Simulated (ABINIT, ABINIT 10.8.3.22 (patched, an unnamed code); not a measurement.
# BeTe (F-43m): changed settings of a GW run in ABINIT

A base run on BeTe (F-43m), then changed inputs.

Program: ABINIT 10.8.3.22 (patched build). Level of theory: LDA and many-body steps on it, plane waves. Results are calculated unless marked as measured.

The database entry behind the starting cell differs from later determinations by our own check (an axis about 1.5 % short against later determinations), so it need not match the best structure at ambient conditions.

### Step 1. The starting structure

It takes space group F-43m (No. 216, cubic). The conventional cell has a = 5.540 Å, b = 5.540 Å, c = 5.540 Å, α = 90.00°, β = 90.00°, γ = 90.00°. Nearest to Be lie 4 Te at 2.40 Å. Nearest to Te lie 4 Be at 2.40 Å. Farther neighbours and most contacts between anions are not listed.

The cell and positions come from the Crystallography Open Database and are kept as given unless a step says otherwise. Spin-orbit coupling is left out unless a step names it.

### Step 2. Screening, 4×4×4 mesh, 38 bands, screening to 114.3 eV

This step: ABINIT 10.8.3.22 (patched build); RPA screening on LDA, plane waves, norm-conserving pseudopotentials.

The RPA dielectric matrix is built and inverted for each q.

run.abi reads:

```
acell 3*1.0 Angstrom
rprim 
  -0.000000000000 2.770000000000 2.770000000000
  2.770000000000 -0.000000000000 2.770000000000
  2.770000000000 2.770000000000 -0.000000000000
ntypat 2
znucl 4 52
natom 2
typat 1 2
xred 
  0.000000000000 0.000000000000 0.000000000000
  0.250000000000 0.250000000000 0.250000000000
pp_dirpath "pseudos"
pseudos "Be.upf, Te.upf"
ecut 38
ngkpt 4 4 4
nshiftk 1
shiftk 0 0 0
kptopt 1
chksymbreak 0
istwfk *1
occopt 1
irdwfk 1
optdriver 3
nband 38
ecuteps 4.2
inclvkb 2
awtr 1
symchi 1
indata_prefix "in"
outdata_prefix "out"
tmpdata_prefix "tmp"
```

Command:

```
abinit run.abi > log
```

The log of the run:

```text
.Version 10.8.3.22 of ABINIT. v10.8.2 released Aug 2026.

 Symmetries : space group F-4 3 m (#216); Bravais cF (face-center cubic)
[... echo of the input left out ...]
== DATASET  1 ==================================================================
-   mpi_nproc: 1, omp_nthreads: -1 (-1 if OMP is not activated)

--- !DatasetInfo
iteration_state: {dtset: 1, }
dimensions: {natom: 2, nkpt: 8, mband: 38, nsppol: 1, nspinor: 1, nspden: 1, mpw: 3250, }
cutoff_energies: {ecut:  38.0, pawecutdg:  -1.0, }
electrons: {nelect:   2.00000000E+01, charge:   0.00000000E+00, occopt:   1.00000000E+00, tsmear:   1.00000000E-02, }

 SCREENING: Calculation of the susceptibility and dielectric matrices

 Based on a program developped by R.W. Godby, V. Olevano, G. Onida, and L. Reining.
 Incorporated in ABINIT by V. Olevano, G.-M. Rignanese, and M. Torrent.
.Using double precision arithmetic ; gwpc =  8

[... cell and pseudopotentials left out ...]
--------------------------------------------------------------------------------

 ==== K-mesh for the wavefunctions ====
 Number of points in the irreducible wedge :     8
[... list of points left out ...]
 Together with 24 symmetry operations and time-reversal symmetry
 yields    64 points in the full Brillouin Zone.

 ==== Q-mesh for the screening function ====
 Number of points in the irreducible wedge :     8
[... list of points left out ...]
 Together with 24 symmetry operations and time-reversal symmetry
 yields    64 points in the full Brillouin Zone.

 setmesh: FFT mesh size selected  =    27x   27x   27
          total number of points  =        19683

 vcoul_init : cutoff-mode = AUXILIARY_FUNCTION
 q-points for optical limit:   1
     1)      0.000010    0.000020    0.000030

- screening: taking advantage of time-reversal symmetry
- Maximum band index for partially occupied states nbvw = 10
- Remaining bands to be divided among processors   nbcw = 28
- Number of bands treated by each node ~28

 Number of electrons calculated from density =   20.0000; Expected =   20.0000
 average of density, n =  0.069721
 r_s =    1.5072
 omega_plasma =   25.4705 [eV]

 calculating chi0 at frequencies [eV] :
  1    0.000000E+00    0.000000E+00
  2    0.000000E+00    2.547051E+01

--------------------------------------------------------------------------------
  q-point number  1        q = ( 0.000000, 0.000000, 0.000000) [r.l.u.]
--------------------------------------------------------------------------------
[... chi0 elements left out ...]
 For q-point:  0.000010 0.000020 0.000030
  dielectric constant =   9.2587
  dielectric constant without local fields =  10.5380

  Average fulfillment of the sum rule on Im[epsilon] for q-point    1 :     43.36  [%]
[... wings left out ...]
  q-point number  2        q = ( 0.250000, 0.000000, 0.000000) [r.l.u.]
--------------------------------------------------------------------------------
[... chi0 elements left out ...]
  Average fulfillment of the sum rule on Im[epsilon] for q-point    2 :     60.95  [%]

 [... 6 further q-points ...]
```

Elapsed: 20 s, on 1 MPI rank of Intel Xeon Platinum 8259CL at 2.50GHz (Skylake/Cascade Lake), shared host; peak memory 0.19 GiB.

This step gave:

```
ε∞ with local fields, on this mesh, along the program's q direction : 9.259
the same without local fields                                       : 10.54
plasma frequency                                                    : 25.47 eV
plane waves in the screening matrix                                 : 113
```

Local fields lower ε∞ by 12 %. On a Γ-centred mesh this coarse the value itself is usually too large, while a short band sum pulls it down.

### Step 3. Base

The self-energy is evaluated for the states that the input lists, and the levels follow from it, in one-shot runs by the linearised quasiparticle equation.

This step: G0W0 on LDA, plane waves, norm-conserving pseudopotentials.

Edit run.abi of step 2 so:

```diff
@@ -23,8 +23,17 @@
 irdwfk 1
-optdriver 3
+optdriver 4
 nband 38
+gwcalctyp 0
+ecutsigx 38
+symsigma 1
+nkptgw 2
+kptgw 
+  0.0000000000 0.0000000000 0.0000000000
+  0.5000000000 0.5000000000 0.0000000000
+bdgw 
+  8 13
+  9 12
 ecuteps 4.2
-inclvkb 2
-awtr 1
-symchi 1
+irdscr 1
+ppmodel 1
 indata_prefix "in"
```

Command:

```
abinit run.abi > log
```

The log of the run:

```text
.Version 10.8.3.22 of ABINIT. v10.8.2 released Aug 2026.

 Symmetries : space group F-4 3 m (#216); Bravais cF (face-center cubic)
[... echo of the input left out ...]
== DATASET  1 ==================================================================
-   mpi_nproc: 1, omp_nthreads: -1 (-1 if OMP is not activated)

--- !DatasetInfo
iteration_state: {dtset: 1, }
dimensions: {natom: 2, nkpt: 8, mband: 38, nsppol: 1, nspinor: 1, nspden: 1, mpw: 3250, }
cutoff_energies: {ecut:  38.0, pawecutdg:  -1.0, }
electrons: {nelect:   2.00000000E+01, charge:   0.00000000E+00, occopt:   1.00000000E+00, tsmear:   1.00000000E-02, }

 SIGMA: Calculation of the GW corrections

 Based on a program developped by R.W. Godby, V. Olevano, G. Onida, and L. Reining.
 Incorporated in ABINIT by V. Olevano, G.-M. Rignanese, and M. Torrent.
.Using double precision arithmetic ; gwpc =  8

[... cell and pseudopotentials left out ...]
--------------------------------------------------------------------------------

 ==== K-mesh for the wavefunctions ====
 Number of points in the irreducible wedge :     8
[... list of points left out ...]
 Together with 24 symmetry operations and time-reversal symmetry
 yields    64 points in the full Brillouin Zone.

 ==== Q-mesh for screening function ====
 Number of points in the irreducible wedge :     8
[... list of points left out ...]
 Together with 24 symmetry operations and time-reversal symmetry
 yields    64 points in the full Brillouin Zone.

 vcoul_init : cutoff-mode = AUXILIARY_FUNCTION
 q-points for optical limit:   1
     1)      0.000010    0.000020    0.000030
 setmesh: FFT mesh size selected  =    45x   45x   45
          total number of points  =        91125

 Number of electrons calculated from density =   20.0000; Expected =   20.0000
 average of density, n =  0.069721
 r_s =    1.5072
 omega_plasma =   25.4705 [eV]

 === KS Band Gaps ===
  >>>> For spin  1
   Minimum direct gap =   3.6005 [eV], located at k-point      :   0.0000  0.0000  0.0000
   Fundamental gap    =   1.7748 [eV], Top of valence bands at :   0.0000  0.0000  0.0000
                                       Bottom of conduction at :   0.5000  0.5000  0.0000
 SIGMA fundamental parameters:
 PLASMON POLE MODEL  1
 number of plane-waves for SigmaX                 3143
 number of plane-waves for SigmaC and W            113
 number of plane-waves for wavefunctions          3143
 number of bands                                    38
 number of independent spin polarizations            1
 number of spinorial components                      1
 number of k-points in IBZ                           8
 number of q-points in IBZ                           8
 number of symmetry operations                      24
 number of k-points in BZ                           64
 number of q-points in BZ                           64
 number of frequencies for dSigma/dE                 9
 frequency step for dSigma/dE [eV]                0.25
 number of omega for Sigma on real axis              0
 max omega for Sigma on real axis  [eV]           0.00
 zcut for avoiding poles [eV]                     0.10

 EPSILON^-1 parameters (SCR file):
 dimension of the eps^-1 matrix on file            113
 dimension of the eps^-1 matrix used               113
 number of plane-waves for wavefunctions          3143
 number of bands                                    38
 number of q-points in IBZ                           8
 number of frequencies                               2
 number of real frequencies                          1
 number of imag frequencies                          1

 matrix elements of self-energy operator (all in [eV])

 Perturbative Calculation

--- !SelfEnergy_ee
iteration_state: {dtset: 1, }
kpoint     : [   0.000,    0.000,    0.000, ]
spin       : 1
KS_gap     :    3.600
QP_gap     :    5.169
Delta_QP_KS:    1.569
data: !SigmaeeData |
     Band     E0 <VxcDFT>   SigX SigC(E0)      Z dSigC/dE  Sig(E)    E-E0       E
        8   4.477 -12.924 -15.485   1.835   0.808  -0.238 -13.510  -0.586   3.891
        9   4.477 -12.924 -15.485   1.835   0.808  -0.238 -13.510  -0.586   3.891
       10   4.477 -12.924 -15.485   1.835   0.808  -0.238 -13.510  -0.586   3.891
       11   8.077 -10.658  -5.759  -3.679   0.805  -0.242  -9.676   0.983   9.060
       12   8.077 -10.658  -5.759  -3.679   0.805  -0.242  -9.676   0.983   9.060
       13   8.077 -10.658  -5.759  -3.679   0.805  -0.242  -9.676   0.983   9.060

--- !SelfEnergy_ee
iteration_state: {dtset: 1, }
kpoint     : [   0.500,    0.500,    0.000, ]
spin       : 1
KS_gap     :    4.592
QP_gap     :    5.953
Delta_QP_KS:    1.362
data: !SigmaeeData |
     Band     E0 <VxcDFT>   SigX SigC(E0)      Z dSigC/dE  Sig(E)    E-E0       E
        9   1.660 -11.681 -14.969   2.426   0.791  -0.265 -12.363  -0.682   0.979
       10   1.660 -11.681 -14.969   2.426   0.791  -0.265 -12.363  -0.682   0.979
       11   6.252  -9.265  -4.980  -3.454   0.818  -0.222  -8.585   0.680   6.932
       12   7.107  -9.984  -5.491  -3.497   0.812  -0.231  -9.175   0.809   7.916

== END DATASET(S) ==============================================================
================================================================================

 -outvars: echo values of variables after computation  --------
           etotal      0.0000000000E+00
            nband          38
             nkpt           8
          spgroup         216
 [... the other variables as echoed above ...]

 Calculation completed.
```

Run time: 7.9 s. Hardware: 1 MPI rank; peak memory 0.24 GiB.

Numbers from this step:

```yaml
g0w0_gap_on_the_points_computed: 3.041 eV
starting_gap_on_the_mesh: 1.775 eV
k_of_the_valence_top: 0, 0, 0
k_of_the_conduction_bottom: 0.5, 0.5, 0
z_at_the_valence_top: 0.808
z_at_the_conduction_bottom: 0.818
least_direct_g0w0_gap_on_the_computed_points: 5.169 eV
```

The gap on the mesh goes from 1.77 eV to 3.04 eV, a correction of +1.27 eV.

### Step 4. Fewer bands in the self-energy

Edit run.abi of step 3 so:

```diff
@@ -24,3 +24,3 @@
 optdriver 4
-nband 38
+nband 14
 gwcalctyp 0
```

Command:

```
abinit run.abi > log
```

The log of the run:

```text
.Version 10.8.3.22 of ABINIT. v10.8.2 released Aug 2026.

 Symmetries : space group F-4 3 m (#216); Bravais cF (face-center cubic)
[... echo of the input left out ...]
== DATASET  1 ==================================================================
-   mpi_nproc: 1, omp_nthreads: -1 (-1 if OMP is not activated)

--- !DatasetInfo
iteration_state: {dtset: 1, }
dimensions: {natom: 2, nkpt: 8, mband: 14, nsppol: 1, nspinor: 1, nspden: 1, mpw: 3250, }
cutoff_energies: {ecut:  38.0, pawecutdg:  -1.0, }
electrons: {nelect:   2.00000000E+01, charge:   0.00000000E+00, occopt:   1.00000000E+00, tsmear:   1.00000000E-02, }

 SIGMA: Calculation of the GW corrections

 Based on a program developped by R.W. Godby, V. Olevano, G. Onida, and L. Reining.
 Incorporated in ABINIT by V. Olevano, G.-M. Rignanese, and M. Torrent.
.Using double precision arithmetic ; gwpc =  8

[... cell and pseudopotentials left out ...]
--------------------------------------------------------------------------------

 ==== K-mesh for the wavefunctions ====
 Number of points in the irreducible wedge :     8
[... list of points left out ...]
 Together with 24 symmetry operations and time-reversal symmetry
 yields    64 points in the full Brillouin Zone.

 ==== Q-mesh for screening function ====
 Number of points in the irreducible wedge :     8
[... list of points left out ...]
 Together with 24 symmetry operations and time-reversal symmetry
 yields    64 points in the full Brillouin Zone.

 vcoul_init : cutoff-mode = AUXILIARY_FUNCTION
 q-points for optical limit:   1
     1)      0.000010    0.000020    0.000030
 setmesh: FFT mesh size selected  =    45x   45x   45
          total number of points  =        91125

 Number of electrons calculated from density =   20.0000; Expected =   20.0000
[...]
number of omega for Sigma on real axis              0
 max omega for Sigma on real axis  [eV]           0.00
 zcut for avoiding poles [eV]                     0.10

 EPSILON^-1 parameters (SCR file):
 dimension of the eps^-1 matrix on file            113
 dimension of the eps^-1 matrix used               113
 number of plane-waves for wavefunctions          3143
 number of bands                                    38
 number of q-points in IBZ                           8
 number of frequencies                               2
 number of real frequencies                          1
 number of imag frequencies                          1

 matrix elements of self-energy operator (all in [eV])

 Perturbative Calculation

--- !SelfEnergy_ee
iteration_state: {dtset: 1, }
kpoint     : [   0.000,    0.000,    0.000, ]
spin       : 1
KS_gap     :    3.600
QP_gap     :    5.347
Delta_QP_KS:    1.746
data: !SigmaeeData |
     Band     E0 <VxcDFT>   SigX SigC(E0)      Z dSigC/dE  Sig(E)    E-E0       E
        8   4.477 -12.924 -15.485   3.140   0.830  -0.205 -12.444   0.481   4.957
        9   4.477 -12.924 -15.485   3.140   0.830  -0.205 -12.444   0.481   4.957
       10   4.477 -12.924 -15.485   3.140   0.830  -0.205 -12.444   0.481   4.957
[...]
--- !SelfEnergy_ee
iteration_state: {dtset: 1, }
kpoint     : [   0.500,    0.500,    0.000, ]
spin       : 1
KS_gap     :    4.592
QP_gap     :    6.138
Delta_QP_KS:    1.547
data: !SigmaeeData |
     Band     E0 <VxcDFT>   SigX SigC(E0)      Z dSigC/dE  Sig(E)    E-E0       E
[...]
11   6.252  -9.265  -4.980  -2.286   0.841  -0.189  -7.584   1.682   7.933
       12   7.107  -9.984  -5.491  -2.218   0.838  -0.194  -8.078   1.906   9.013

== END DATASET(S) ==============================================================
================================================================================

 -outvars: echo values of variables after computation  --------
           etotal      0.0000000000E+00
            nband          14
             nkpt           8
          spgroup         216
 [... the other variables as echoed above ...]

 Calculation completed.
```

Run time: 5.6 s. Hardware: 1 MPI rank; peak memory 0.23 GiB.

Numbers from this step:

```yaml
g0w0_gap_on_the_points_computed: 2.976 eV
starting_gap_on_the_mesh: 1.775 eV
k_of_the_valence_top: 0, 0, 0
k_of_the_conduction_bottom: 0.5, 0.5, 0
z_at_the_valence_top: 0.83
z_at_the_conduction_bottom: 0.841
least_direct_g0w0_gap_on_the_computed_points: 5.347 eV
```

[end of part 1 of 2]

[Paths, hosts, dates, memory and timing lines, banners, echoed tables and standing remarks are left out of the program output.]

[Logs are printed without paths, hosts, clocks, repeated set-up lines and the standing remarks that a program may print on its own settings, such as how far it seeks lower states.]

[Runs of the session that timed out or met a known fault of the program may be left out.]

[Hosts, paths, dates, database ids (printed as entryN), source tags and the programs' standing remarks are cut or masked in the printed files.]

[G0W0 gaps are taken among the corrected bands and points alone; a level outside them can change the order at an edge.]

[Where the unnamed code stands beside ABINIT at settings called matched, ABINIT's density can come from a denser mesh and the files from another edition; pairs whose starting gaps differed by over 0.03 eV were left out, so agreement reads better than it is.]
